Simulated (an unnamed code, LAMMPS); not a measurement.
## Liquid mixture of ethanol and H2O at 300 K (222 atoms): a reference run and its variants

Density of this cell: 0.946 g/cm³. The cell holds 222 atoms: 12 C, 62 O and 148 H. Its edges and angles: a = 13.115 Å, b = 13.115 Å, c = 13.115 Å, α = 90.0°, β = 90.0°, γ = 90.0°. 6 ethanol, 56 H2O placed at random, at 0.946 g/cm³; overlaps pushed apart, then 10 ps at 450 K with MMFF94 bonds, angles, torsions, charges and radii (Halgren, J. Comput. Chem. 17, 490 (1996)) in harmonic and 12-6 forms; SPC/E water (Berendsen, Grigera and Straatsma, J. Phys. Chem. 91, 6269 (1987)). Snapshot after 20 ps at 300 K and fixed volume.

Geometry: as built.

Reference run: Kohn-Sham DFT, PBE+D3(BJ), PAW (set soft_2), plane waves (unnamed code), cutoff 420 eV, Γ point, gaussian smearing of 0.05 eV.

- r.m.s. force component: 0.5669 eV/Å
- pressure: -1.823 GPa
- gap (highest filled to lowest empty level): 4.273 eV
- SCF cycles: 9
- time: 27 s on 4 threads of Intel Xeon Platinum 8488C (Sapphire Rapids), shared host

Q: Estimate how much each variant changes the results, and its time and memory.
- rPW86 exchange with PBE correlation+rVV10
- functional LDA (no dispersion)
- cutoff 350 eV
- k-mesh 2×2×2
- scf.mixing.preconditioner = "local_kerker", scf.occupations.method = "methfessel_paxton" and scf.occupations.width = 0.1

Differences are against the plane-wave reference (Kohn-Sham DFT, PBE+D3(BJ), PAW (set soft_2), plane waves), whose r.m.s. force component is 0.567 eV/Å. Energies are set beside the reference only for runs with its functional, potentials and electron count. The program adds a Pulay correction for the finite basis to its stress, so pressure follows the cutoff otherwise than in a code without one. Times are for 4 threads of Intel Xeon Platinum 8488C (Sapphire Rapids), shared host. The reference's time includes grids, which some other runs skip.

| run | Δ force, r.m.s. (meV/Å) | share of r.m.s. force (%) | Δ energy (meV/atom) | Δ pressure (GPa) | Δ gap (eV) | cycles | time | host memory (GiB) |
| --- | --- | --- | --- | --- | --- | --- | --- | --- |
| reference | - | - | - | - | - | 9 | 27 s | 3.2 |
| rPW86 exchange with PBE correlation+rVV10 | 58.2 | 10.3 | - | 0.224 | -0.276 | 10 | 47 s | 3.8 |
| functional LDA (no dispersion) | 203 | 35.8 | - | -1.07 | -0.214 | 10 | 25 s | 3.0 |
| cutoff 350 eV | 14.4 | 2.53 | 35.1 | 0.0727 | -0.0084 | 9 | 21 s | 2.6 |
| k-mesh 2×2×2 | 0.406 | 0.0716 | -0.167 | -0.0017 | 0 | 9 | 4.9 min | 7.4 |
| scf.mixing.preconditioner = "local_kerker", scf.occupations.method = "methfessel_paxton" and scf.occupations.width = 0.1 | 0.023 | 0.0041 | 0 | 0 | 0 | 10 | 28 s | 3.2 |

Among the changes of functional, dispersion, potentials or spin set against this reference, functional LDA (no dispersion) moves the forces most, by 203 meV/Å r.m.s. (36 %). Among numerical settings the force difference runs from 0.023 meV/Å (scf.mixing.preconditioner = "local_kerker", scf.occupations.method = "methfessel_paxton" and scf.occupations.width = 0.1) to 14 meV/Å (cutoff 350 eV). 

[Hosts, paths, dates, database ids (printed as entryN), source tags and the programs' standing remarks are cut or masked in the printed files.]

[The MMFF94 radii named for the starting cell were scaled by 0.96; in molecules described by MMFF94, hydrogen bound to N, O or S took a small fixed 12-6 site in their place.]
